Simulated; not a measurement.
The system is GdNiGe3, space group Cmmm.

```yaml
crystal:
  lattice:
    - [2.07020, -10.82301, 0.00000]
    - [2.07020, 10.82301, 0.00000]
    - [0.00000, 0.00000, 4.12777]
  atoms:
    - { symbol: Gd, position: [0.16844, 0.83156, 0.50000] }
    - { symbol: Gd, position: [0.83156, 0.16844, 0.50000] }
    - { symbol: Ni, position: [0.38983, 0.61017, 0.00000] }
    - { symbol: Ni, position: [0.61017, 0.38983, 0.00000] }
    - { symbol: Ge, position: [0.28345, 0.71655, 0.00000] }
    - { symbol: Ge, position: [0.71655, 0.28345, 0.00000] }
    - { symbol: Ge, position: [0.44283, 0.55717, 0.50000] }
    - { symbol: Ge, position: [0.55717, 0.44283, 0.50000] }
    - { symbol: Ge, position: [0.05726, 0.94274, 0.00000] }
    - { symbol: Ge, position: [0.94274, 0.05726, 0.00000] }
```

Level of theory: PBE with U = 6 eV on Gd f; plane-wave spin-polarised DFT, collinear, PAW, self-consistent single point; PAW set soft_1. Run with cutoff 420 eV, 8×8×8 k-mesh, Fermi-Dirac occupations, smearing width 0.05 eV, search for lower states off, initial order antiferro +-+-, supercell matrix ([1, 0, 0], [0, 1, 0], [0, 0, 1]), start orbitals atoms, PAW set soft 1, starting moments 7 -7 1 -1 0 0 0 0 0 0 μB. Functional: PBE with U = 6 eV on Gd f. The cell is a computed entry of a database, at its computed volume; whether it is the phase that this substance takes at low temperature was not checked, so the results belong to this structure alone. The program's own search for lower states was off in the run that this rests on. The 4f shell is half filled, so it carries no orbital moment to first order.

Give the site moment at this level of theory.

By Hund's rule a half-filled 4f shell holds seven parallel spins, so Gd carries about 7 μB. Opposed moments of equal size cancel, so the cell has no net moment. Symmetry leaves 5 kinds of site among the 10 atoms, and equivalent atoms carry values of equal size. Of the site moment by atom, the largest in size is 7.11 μB, on Gd1.

Site moment by atom:

| atom | site moment (μB) |
| --- | --- |
| Gd1 | 7.11 |
| Gd2 | -7.11 |
| Ni3 | 0.01 |
| Ni4 | -0.01 |
| Ge5 | 0.01 |
| Ge6 | -0.01 |
| Ge7 | 0.00 |
| Ge8 | 0.00 |
| Ge9 | 0.00 |
| Ge10 | 0.00 |

Measured cost: 2.1 min on 8 threads of Arm Neoverse V1, shared host (SCF, PBE+U, spin-polarised, GdNiGe3, 10 atoms, k-mesh 8×8×8, cutoff 420 eV).

[Logs and program files are shortened in this print: banners, set-up blocks, solver, clock and traceback lines can be left out without a mark of their own.]

[Logs are printed without paths, hosts, clocks, repeated set-up lines and the standing remarks that a program may print on its own settings, such as how far it seeks lower states.]

[Hosts, paths, dates, database ids (printed as entryN), source tags and the programs' standing remarks are cut or masked in the printed files.]

[Where a cell is said to come from a database of computed structures, the database is the Materials Project.]
